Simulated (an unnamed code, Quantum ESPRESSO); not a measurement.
# LiBr (P6_3mc): Raman and infrared activity, part 2 of 3

Aim: Raman and infrared lines of LiBr (P6_3mc).

Quantum ESPRESSO 8.0 development, patched; DFT LDA, scalar-relativistic, plane waves, PseudoDojo norm-conserving pseudopotentials.

So far. Step 2 (A probe with smearing): A gap of 4.6 eV opens on this mesh, so the crystal is taken as an insulator; the start stands at -1.7 GPa. Step 4 (Self-consistent run for the response): The cell stands at -0.081 GPa, close enough for phonons. The relaxed cell has a = 4.042, c = 6.480 Å (conventional setting).

### Step 5. Linear response at Γ

At q = 0 one unit cell holds all displacements; symmetry groups them into irreducible representations that are solved one by one. The response to a field gives ε∞ and the Born charges, which polar modes need. Third-order response adds the Raman tensors.

ph.in

```
phonons
 &inputph
    prefix='x',
    outdir='./tmp',
    fildyn='g.dyn',
    tr2_ph=1.0d-18,
    epsil=.true.,
    lraman=.true.,
    elop=.true.,
 /
0.000000000 0.000000000 0.000000000
```

Command:

```bash
$ OMP_NUM_THREADS=1 mpirun -n 8 ph.x -nk 8 -in ph.in > ph.out
```

The program printed:

```text
[banners, grids, parts of the stress and lines that vanish by symmetry left out]
[banner, memory and clock lines left out]
Program PHONON v.8.0dev

[...]
(   1q-points):
[...]
Exchange-correlation= PW
                           (   1   4   0   0   0   0   0)
[...]
kinetic-energy cut-off    =      66.0000  Ry
     charge density cut-off    =     264.0000  Ry
     convergence threshold     =      1.0E-18
[...]
Exchange-correlation= PW
                           (   1   4   0   0   0   0   0)
[...]
q = (   0.0000000   0.0000000   0.0000000 )
     13 Sym.Ops. (with q -> -q+G )
     G cutoff =  390.2371  (  44859 G-vectors)     FFT grid: ( 40, 40, 64)
     number of k points=    21
[...]
Mode symmetry, C_6v (6mm)  point group:
[...]
Dielectric constant
[...]
End of electric fields calculation
          Dielectric constant in cartesian axis
          (       2.942622702       0.000000000       0.000000000 )
          (       0.000000000       2.942622702       0.000000000 )
          (       0.000000000      -0.000000000       2.986067091 )
          Effective charges (d Force / dE) in cartesian axis without acoustic sum rule applied (asr)
           atom    1  Li    Mean Z*:        0.99615
      Ex  (        0.98727       -0.00000        0.00000 )
      Ey  (       -0.00000        0.98727        0.00000 )
      Ez  (        0.00000        0.00000        1.01390 )
           atom    2  Li    Mean Z*:        0.99615
      Ex  (        0.98727       -0.00000        0.00000 )
      Ey  (        0.00000        0.98727        0.00000 )
      Ez  (        0.00000        0.00000        1.01390 )
           atom    3  Br    Mean Z*:       -0.99642
      Ex  (       -0.98794       -0.00000        0.00000 )
      Ey  (       -0.00000       -0.98794       -0.00000 )
      Ez  (       -0.00000       -0.00000       -1.01339 )
           atom    4  Br    Mean Z*:       -0.99642
      Ex  (       -0.98794       -0.00000        0.00000 )
      Ey  (       -0.00000       -0.98794       -0.00000 )
      Ez  (       -0.00000        0.00000       -1.01339 )
          Effective charges Sum: Mean:       -0.00055
[...]
Effective charges (d Force / dE) in cartesian axis with asr applied:
           atom    1  Li    Mean Z*:        0.99629
[...]
atom    2  Li    Mean Z*:        0.99629
[...]
atom    3  Br    Mean Z*:       -0.99629
[...]
atom    4  Br    Mean Z*:       -0.99629
[...]
Dielectric constant from finite-differences
          (       2.942616038       0.000000000       0.000000000 )
          (       0.000000000       2.942616039      -0.000000000 )
          (       0.000000000      -0.000000000       2.986061677 )
[...]
(       0.000000000       0.000000000      -0.403174353 )
          (       0.000000000      -0.000000000      -0.000000000 )
          (      -0.403174353      -0.000000000       0.000000000 )
          (       0.000000000       0.000000000      -0.000000000 )
          (       0.000000000      -0.000000000      -0.403174353 )
          (      -0.000000000      -0.403174353       0.000000000 )
          (      -0.403174353      -0.000000000       0.000000000 )
          (      -0.000000000      -0.403174353       0.000000000 )
[...]
(       0.000000000      -0.005184882       0.028455396 )
          (       0.000000000       0.028455396      -0.000000000 )
          (       0.027906028       0.000000000      -0.000000000 )
          (       0.000000000       0.027906028       0.000000000 )
          (      -0.000000000       0.000000000      -0.082387779 )
[...]
Representation #   1 mode #   1
[...]
End of self-consistent calculation
     Convergence has been achieved
     Representation #   2 mode #   2
[...]
End of self-consistent calculation
     Convergence has been achieved
     Representation #   3 mode #   3
[...]
End of self-consistent calculation
     Convergence has been achieved
     Representation #   4 mode #   4
[...]
End of self-consistent calculation
     Convergence has been achieved
     Representation #   5 modes #   5   6
[...]
End of self-consistent calculation
     Convergence has been achieved
     Representation #   6 modes #   7   8
[...]
End of self-consistent calculation
     Convergence has been achieved
     Representation #   7 modes #   9  10
[...]
End of self-consistent calculation
     Convergence has been achieved
     Representation #   8 modes #  11  12
[...]
End of self-consistent calculation
     Convergence has been achieved
[...]
Dielectric constant in cartesian axis
          (       2.942622702       0.000000000       0.000000000 )
          (       0.000000000       2.942622702       0.000000000 )
          (       0.000000000      -0.000000000       2.986067091 )
          Effective charges (d Force / dE) in cartesian axis without acoustic sum rule applied (asr)
           atom    1  Li    Mean Z*:        0.99615
      Ex  (        0.98727       -0.00000        0.00000 )
      Ey  (       -0.00000        0.98727        0.00000 )
      Ez  (        0.00000        0.00000        1.01390 )
           atom    2  Li    Mean Z*:        0.99615
      Ex  (        0.98727       -0.00000        0.00000 )
      Ey  (        0.00000        0.98727        0.00000 )
      Ez  (        0.00000        0.00000        1.01390 )
           atom    3  Br    Mean Z*:       -0.99642
      Ex  (       -0.98794       -0.00000        0.00000 )
      Ey  (       -0.00000       -0.98794       -0.00000 )
      Ez  (       -0.00000       -0.00000       -1.01339 )
           atom    4  Br    Mean Z*:       -0.99642
      Ex  (       -0.98794       -0.00000        0.00000 )
      Ey  (       -0.00000       -0.98794       -0.00000 )
      Ez  (       -0.00000        0.00000       -1.01339 )
          Effective charges Sum: Mean:       -0.00055
[...]
Effective charges (d Force / dE) in cartesian axis with asr applied:
           atom    1  Li    Mean Z*:        0.99629
[...]
atom    2  Li    Mean Z*:        0.99629
[...]
atom    3  Br    Mean Z*:       -0.99629
[...]
atom    4  Br    Mean Z*:       -0.99629
[...]
q = (    0.000000000   0.000000000   0.000000000 )
[...]
freq (    1) =       0.012579 [THz] =       0.419584 [cm-1]
     freq (    2) =       0.024372 [THz] =       0.812978 [cm-1]
     freq (    3) =       0.024372 [THz] =       0.812978 [cm-1]
     freq (    4) =       1.259376 [THz] =      42.008256 [cm-1]
     freq (    5) =       1.259376 [THz] =      42.008256 [cm-1]
     freq (    6) =       3.478093 [THz] =     116.016682 [cm-1]
     freq (    7) =       9.218218 [THz] =     307.486659 [cm-1]
     freq (    8) =       9.602638 [THz] =     320.309514 [cm-1]
     freq (    9) =       9.602638 [THz] =     320.309514 [cm-1]
     freq (   10) =       9.694295 [THz] =     323.366869 [cm-1]
     freq (   11) =       9.694295 [THz] =     323.366869 [cm-1]
     freq (   12) =      10.774695 [THz] =     359.405145 [cm-1]
[...]
Mode symmetry, C_6v (6mm)  point group:
     freq (   1-   1) =          0.4  [cm-1]   --> A_1             I+R
     freq (   2-   3) =          0.8  [cm-1]   --> E_1             I+R
     freq (   4-   5) =         42.0  [cm-1]   --> E_2             R
     freq (   6-   6) =        116.0  [cm-1]   --> B_1
     freq (   7-   7) =        307.5  [cm-1]   --> A_1             I+R
     freq (   8-   9) =        320.3  [cm-1]   --> E_2             R
     freq (  10-  11) =        323.4  [cm-1]   --> E_1             I+R
     freq (  12-  12) =        359.4  [cm-1]   --> B_1
```

Numbers from this step:

```
miss of the charge sum rule                                       : 0.001340 e
largest acoustic frequency at the zone centre before the sum rule : 0.81 cm⁻¹
highest optical zone-centre mode (no LO-TO term)                  : 359.4 cm⁻¹
lowest optical zone-centre mode                                   : 42.01 cm⁻¹
mean high-frequency dielectric constant                           : 2.957
largest Born charge in size (third of the trace)                  : 0.9964 e
```

Born charge (rows field, columns displacement), before the sum rule (e), principal values of the symmetric part by kind of site:

| atom | atoms with these values | low | middle | high | mean |
| --- | --- | --- | --- | --- | --- |
| Li1 | 2 | 0.99 | 0.99 | 1.01 | 1.00 |
| Br3 | 2 | -1.01 | -0.99 | -0.99 | -1.00 |

In full for Br3:

```
-0.99  0.00  0.00
 0.00 -0.99  0.00
 0.00  0.00 -1.01
```

High-frequency dielectric tensor:

```
2.94 0.00 0.00
0.00 2.94 0.00
0.00 0.00 2.99
```

The acoustic modes at Γ come out as far as 0.8 cm⁻¹ from zero, where they should vanish, a small numerical error; the Born charges miss their sum rule by 0.0013 e, which is good.

### Step 6. Zone-centre analysis

A rigid shift of the crystal must cost nothing, but grids and finite bases break this; the acoustic sum rule is imposed before the matrix is diagonalised again. With Born charges the intensities follow, and the static dielectric tensor.

dynmat.in

```
 &input
    fildyn='g.dyn',
    asr='crystal',
    fileig='dynmat.eig',
    lperm=.true.,
 /
```

Command:

```bash
$ dynmat.x -in dynmat.in > dynmat.out
```

The program printed:

```text
[banner, memory and clock lines left out]
Program DYNMAT v.8.0dev

     Reading Dynamical Matrix from file g.dyn
     ...Force constants read
     ...epsilon and Z* read
     ...Raman cross sections read
     Acoustic Sum Rule: || Z*(ASR) - Z*(orig)|| =    1.079588E-03
     Acoustic Sum Rule: ||dyn(ASR) - dyn(orig)||=    6.475137E-06
     A direction for q was not specified:TO-LO splitting will be absent

     Polarizability (A^3 units)
     multiply by 0.605192 for Clausius-Mossotti correction (not under assume_isolated = 'mt')
        14.176968    0.000000    0.000000
         0.000000   14.176968   -0.000000
         0.000000    0.000000   14.494019

     IR activities are in (D/A)^2/amu units
     Raman activities are in A^4/amu units
     multiply Raman by 0.134144 for Clausius-Mossotti correction (not under assume_isolated = 'mt')

# mode   [cm-1]    [THz]      IR          Raman   depol.fact
    1      0.00    0.0000    0.0000         0.0000    0.2446
    2      0.00    0.0000    0.0000         0.0000    0.1580
    3      0.00    0.0000    0.0000         0.0000    0.7057
    4     42.01    1.2594    0.0000         0.0853    0.7500
    5     42.01    1.2594    0.0000         0.0853    0.7500
    6    116.02    3.4781    0.0000         0.0000    0.7176
    7    307.49    9.2185    7.4247         5.3148    0.7031
    8    320.31    9.6026    0.0000         1.4736    0.7500
    9    320.31    9.6026    0.0000         1.4736    0.7500
   10    323.37    9.6944    7.0482         0.9973    0.7500
   11    323.37    9.6944    7.0482         0.9973    0.7500
   12    359.41   10.7747    0.0000         0.0000    0.7430

Electronic dielectric permittivity tensor (relative, adimensional)
         2.942623    0.000000    0.000000
         0.000000    2.942623   -0.000000
         0.000000    0.000000    2.986067

 ... with zone-center polar mode contributions
         4.510202    0.000000   -0.000000
         0.000000    4.510202   -0.000000
        -0.000000   -0.000000    4.812293

)
[end of the log left out, with the tail of the file of modes that dynmat.x writes under the same name]
```

Numbers from this step:

* mean static dielectric constant: 4.611

Unit eigenvectors of the mass-weighted matrix after the sum rule; no LO-TO term. Modes at Γ, with each element's share of the kinetic energy:

| mode | frequency (cm⁻¹) | symmetry | Li % | Br % |
| --- | --- | --- | --- | --- |
| 1 | 0.0 | acoustic | 8 | 92 |
| 2 | 0.0 | acoustic | 8 | 92 |
| 3 | 0.0 | acoustic | 8 | 92 |
| 4 | 42.0 | E2 | 8 | 92 |
| 5 | 42.0 | E2 | 8 | 92 |
| 6 | 116.0 | B1 | 1 | 99 |
| 7 | 307.5 | A1 | 92 | 8 |
| 8 | 320.3 | E2 | 92 | 8 |
| 9 | 320.3 | E2 | 92 | 8 |
| 10 | 323.4 | E1 | 92 | 8 |
| 11 | 323.4 | E1 | 92 | 8 |
| 12 | 359.4 | B1 | 99 | 1 |

Displacements in mode 5 (42.0 cm⁻¹), the largest set to 1:
```
Li1  0.66 -0.97  0.00
Li2 -0.66  0.97  0.00
Br3 -0.69  1.00  0.00
Br4  0.69 -1.00  0.00
```

Displacements in mode 12 (359.4 cm⁻¹), the largest set to 1:
```
Li1  0.00  0.00  1.00
Li2  0.00  0.00 -1.00
Br3  0.00  0.00 -0.03
Br4  0.00  0.00  0.03
```

Degenerate modes summed, no LO-TO term. Lines of the infrared spectrum (strongest = 100):

| position (cm⁻¹) | lines merged | label | IR intensity, relative |
| --- | --- | --- | --- |
| 42 | 2 | E2 | 0.0 |
| 116 | 1 | B1 | 0.0 |
| 307 | 1 | A1 | 53 |
| 320 | 2 | E2 | 0.0 |
| 323 | 2 | E1 | 100 |
| 359 | 1 | B1 | 0.0 |

Degenerate modes summed. Raman lines, with heights relative to the strongest:

| position (cm⁻¹) | lines merged | label | Raman activity, relative |
| --- | --- | --- | --- |
| 42 | 2 | E2 | 3.2 |
| 116 | 1 | B1 | 0.0 |
| 307 | 1 | A1 | 100 |
| 320 | 2 | E2 | 55 |
| 323 | 2 | E1 | 38 |
| 359 | 1 | B1 | 0.0 |

Static dielectric tensor (ions relaxed, fixed cell):

```
4.51 0.00 0.00
0.00 4.51 0.00
0.00 0.00 4.81
```

The rule moves no optical mode by more than 0.1 cm⁻¹.

### Step 7. Sum rules set otherwise (asr simple)

The rule can be imposed in more than one way; the choices should agree where the raw error is small.

dynmat.in

```
 &input
    fildyn='g.dyn',
    asr='simple',
    fileig='dynmat.eig',
    lperm=.true.,
 /
```

Command:

```bash
$ dynmat.x -in dynmat.in > dynmat.out
```

The program printed:

```text
[banner, memory and clock lines left out]
Program DYNMAT v.8.0dev

     Reading Dynamical Matrix from file g.dyn
     ...Force constants read
     ...epsilon and Z* read
     ...Raman cross sections read
     A direction for q was not specified:TO-LO splitting will be absent

     Polarizability (A^3 units)
     multiply by 0.605192 for Clausius-Mossotti correction (not under assume_isolated = 'mt')
        14.176968    0.000000    0.000000
         0.000000   14.176968   -0.000000
         0.000000    0.000000   14.494019

     IR activities are in (D/A)^2/amu units
     Raman activities are in A^4/amu units
     multiply Raman by 0.134144 for Clausius-Mossotti correction (not under assume_isolated = 'mt')

# mode   [cm-1]    [THz]      IR          Raman   depol.fact
    1     -0.00   -0.0000    0.0000         0.0000    0.1495
    2      0.00    0.0000    0.0000         0.0000    0.2834
    3      0.00    0.0000    0.0000         0.0000    0.7454
    4     42.00    1.2591    0.0000         0.0853    0.7500
    5     42.00    1.2591    0.0000         0.0853    0.7500
    6    116.01    3.4780    0.0000         0.0000    0.7163
    7    307.49    9.2184    7.4247         5.3148    0.7031
    8    320.31    9.6026    0.0000         1.4736    0.7500
    9    320.31    9.6026    0.0000         1.4736    0.7500
   10    323.37    9.6943    7.0482         0.9973    0.7500
   11    323.37    9.6943    7.0482         0.9973    0.7500
   12    359.41   10.7749    0.0000         0.0000    0.7341

Electronic dielectric permittivity tensor (relative, adimensional)
         2.942623    0.000000    0.000000
         0.000000    2.942623   -0.000000
         0.000000    0.000000    2.986067

 ... with zone-center polar mode contributions
         4.510235   -0.000000   -0.000000
        -0.000000    4.510235    0.000000
        -0.000000    0.000000    4.812304

[end of the log left out, with the tail of the file of modes that dynmat.x writes under the same name]
```

This step gave:

```yaml
lowest_optical_zone_centre_mode: 42 cm⁻¹
```

Zone-centre frequencies as printed; negative means imaginary. Modes:

| mode | frequency (cm⁻¹) |
| --- | --- |
| 1 | 0 |
| 2 | 0 |
| 3 | 0 |
| 4 | 42 |
| 5 | 42 |
| 6 | 116 |
| 7 | 307.5 |
| 8 | 320.3 |
| 9 | 320.3 |
| 10 | 323.4 |
| 11 | 323.4 |
| 12 | 359.4 |

Against the first rule no mode moves by more than 0.1 cm⁻¹.

### Step 8. Sum rules set otherwise: a sum rule for molecules or wires on a crystal

This rule also removes rotations, which suits molecules and not a crystal; it is tried to see the harm.

dynmat.in

```
 &input
    fildyn='g.dyn',
    asr='zero-dim',
    fileig='dynmat.eig',
    lperm=.true.,
 /
```

Command:

```bash
$ dynmat.x -in dynmat.in > dynmat.out
```

The program printed:

```text
[banner, memory and clock lines left out]
Program DYNMAT v.8.0dev

     Reading Dynamical Matrix from file g.dyn
     ...Force constants read
     ...epsilon and Z* read
     ...Raman cross sections read
     Warning: this looks like a crystal, not a molecule in a box: use asr = 'crystal'
     Acoustic Sum Rule: || Z*(ASR) - Z*(orig)|| =    1.079588E-03
     Acoustic Sum Rule: ||dyn(ASR) - dyn(orig)||=    1.166888E-01
     Message from routine dynmat:
     WARNING: the charges keep any dipole. Ignore the strengths of the modes set to zero; with q typed a rigid rotation may get a frequency
     A direction for q was not specified:TO-LO splitting will be absent

     Polarizability (A^3 units)
     multiply by 0.605192 for Clausius-Mossotti correction (not under assume_isolated = 'mt')
        14.176968    0.000000    0.000000
         0.000000   14.176968   -0.000000
         0.000000    0.000000   14.494019

     IR activities are in (D/A)^2/amu units
     Raman activities are in A^4/amu units
     multiply Raman by 0.134144 for Clausius-Mossotti correction (not under assume_isolated = 'mt')

# mode   [cm-1]    [THz]      IR          Raman   depol.fact
    1     -0.00   -0.0000    0.0946         0.1852    0.7500
    2     -0.00   -0.0000    0.0019         0.0022    0.7462
    3      0.00    0.0000    0.0021         0.0036    0.7452
    4      0.00    0.0000    0.0436         0.1039    0.7499
    5      0.00    0.0000    0.0315         0.0071    0.7500
    6      0.00    0.0000    0.2847         1.3060    0.7500
    7    101.20    3.0340    0.0047         0.0053    0.7500
    8    292.46    8.7677    3.9264         0.7868    0.7500
    9    307.49    9.2185    7.4247         5.3148    0.7031
   10    315.02    9.4441    6.6670         1.0189    0.7500
   11    341.54   10.2391    3.0074         0.6562    0.7500
   12    347.42   10.4154    0.0325         1.0373    0.7500

Electronic dielectric permittivity tensor (relative, adimensional)
         2.942623    0.000000    0.000000
         0.000000    2.942623   -0.000000
         0.000000    0.000000    2.986067

 ... with zone-center polar mode contributions
         4.596366   -0.052720   -0.000000
        -0.052720    4.535490    0.000000
        -0.000000    0.000000    4.812293

[end of the log left out, with the tail of the file of modes that dynmat.x writes under the same name]
```

The run ended normally, but on settings that are not sound.

The fault: a sum rule for molecules or wires on a crystal; 3 optical modes are projected out to zero frequency, as if they were rotations.

For a crystal the rule has to be 'simple' or 'crystal'.

Zone-centre frequencies as printed; negative means imaginary. Modes:

| mode | frequency (cm⁻¹) |
| --- | --- |
| 1 | 0 |
| 2 | 0 |
| 3 | 0 |
| 4 | 0 |
| 5 | 0 |
| 6 | 0 |
| 7 | 101.2 |
| 8 | 292.5 |
| 9 | 307.5 |
| 10 | 315 |
| 11 | 341.5 |
| 12 | 347.4 |

### Step 9. The LO-TO splitting (1 0 0)

A longitudinal polar mode sets up a macroscopic field that stiffens it; the term hangs on the direction from which q goes to zero.

dynmat.in

```
 &input
    fildyn='g.dyn',
    asr='crystal',
    fileig='dynmat.eig',
    q(1)=1.0,
    q(2)=0.0,
    q(3)=0.0,
 /
```

Command:

```bash
$ dynmat.x -in dynmat.in > dynmat.out
```

The program printed:

```text
[banner, memory and clock lines left out]
Program DYNMAT v.8.0dev

     Reading Dynamical Matrix from file g.dyn
     ...Force constants read
     ...epsilon and Z* read
     ...Raman cross sections read
     Acoustic Sum Rule: || Z*(ASR) - Z*(orig)|| =    1.079588E-03
     Acoustic Sum Rule: ||dyn(ASR) - dyn(orig)||=    6.475137E-06

     Polarizability (A^3 units)
     multiply by 0.605192 for Clausius-Mossotti correction (not under assume_isolated = 'mt')
        14.176968    0.000000    0.000000
         0.000000   14.176968   -0.000000
         0.000000    0.000000   14.494019

     IR activities are in (D/A)^2/amu units
     Raman activities are in A^4/amu units
     multiply Raman by 0.134144 for Clausius-Mossotti correction (not under assume_isolated = 'mt')

# mode   [cm-1]    [THz]      IR          Raman   depol.fact
    1     -0.00   -0.0000    0.0000         0.0000    0.1396
    2     -0.00   -0.0000    0.0000         0.0000    0.4422
    3      0.00    0.0000    0.0000         0.0000    0.6108
    4     42.01    1.2594    0.0000         0.0853    0.7500
    5     42.01    1.2594    0.0000         0.0853    0.7500
    6    116.02    3.4781    0.0000         0.0000    0.7203
    7    307.49    9.2185    7.4247         5.3148    0.7031
    8    320.31    9.6026    0.0000         1.4736    0.7500
    9    320.31    9.6026    0.0000         1.4736    0.7500
   10    323.37    9.6944    7.0482         0.9973    0.7500
   11    359.41   10.7747    0.0000         0.0000    0.6822
   12    400.34   12.0019    7.0482         0.9973    0.7500

[end of the log left out, with the tail of the file of modes that dynmat.x writes under the same name]
```

Numbers from this step:

```yaml
highest_mode_moved_by_the_lo_to_term: 400.3 cm⁻¹
```

Zone-centre frequencies as printed; negative means imaginary. Modes:

| mode | frequency (cm⁻¹) |
| --- | --- |
| 1 | 0 |
| 2 | 0 |
| 3 | 0 |
| 4 | 42.01 |
| 5 | 42.01 |
| 6 | 116 |
| 7 | 307.5 |
| 8 | 320.3 |
| 9 | 320.3 |
| 10 | 323.4 |
| 11 | 359.4 |
| 12 | 400.3 |

The field moves one mode, from 323 to 400 cm⁻¹; the others stay.

(Part 2 of 3 ends here.)

[Host names and launcher messages were left out of these logs when they were recorded.]

[Logs are printed without paths, hosts, clocks, repeated set-up lines and the standing remarks that a program may print on its own settings, such as how far it seeks lower states.]

[Hosts, paths, dates, database ids (printed as entryN), source tags and the programs' standing remarks are cut or masked in the printed files.]
